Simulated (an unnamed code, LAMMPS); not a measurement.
# Settings and their price: amorphous Hg33S25Se8 (66 atoms)

Density of this cell: 7.67 g/cm³. The cell holds 66 atoms: 33 Hg, 25 S and 8 Se. Cell: a = 12.034 Å, b = 12.034 Å, c = 12.034 Å, α = 90.0°, β = 90.0°, γ = 90.0°. 66 atoms (33 Hg, 25 S, 8 Se) placed at random at 7.67 g/cm³, melted at 2500 K for 10 ps at fixed volume with the Stillinger-Weber II-VI potential (Zhou et al., Phys. Rev. B 88, 085309 (2013)). Quenched from 2500 K to 500 K at 300 K/ps and fixed volume, held 5 ps, then minimised at fixed cell.

Geometry: as built.

Reference run: Kohn-Sham DFT, PBE, PAW (set soft_2), plane waves (unnamed code), cutoff 420 eV, Γ point, gaussian smearing of 0.05 eV.

| Item | Value |
| --- | --- |
| r.m.s. force component | 0.3906 eV/Å |
| pressure | 1.245 GPa |
| spacing of highest filled and lowest empty level | 0.0507 eV |
| SCF cycles | 13 |
| time | 44 s on 4 threads of Arm Neoverse V2, shared host |

Variants, in no order:
A. functional PBEsol
B. own harder PAW set (690 eV)
C. support functions low
D. functional revPBE
E. cutoff 500 eV

Q: Order the variants from the smallest to the largest r.m.s. change of the forces.

E, C, B, D, A.

| variant | Δ force, r.m.s. (meV/Å) | share of r.m.s. force (%) |
| --- | --- | --- |
| E. cutoff 500 eV | 0.192 | 0.0493 |
| C. support functions low | 0.808 | 0.207 |
| B. own harder PAW set (690 eV) | 1.52 | 0.390 |
| D. functional revPBE | 17.9 | 4.57 |
| A. functional PBEsol | 60.0 | 15.4 |

[Hosts, paths, dates, database ids (printed as entryN), source tags and the programs' standing remarks are cut or masked in the printed files.]
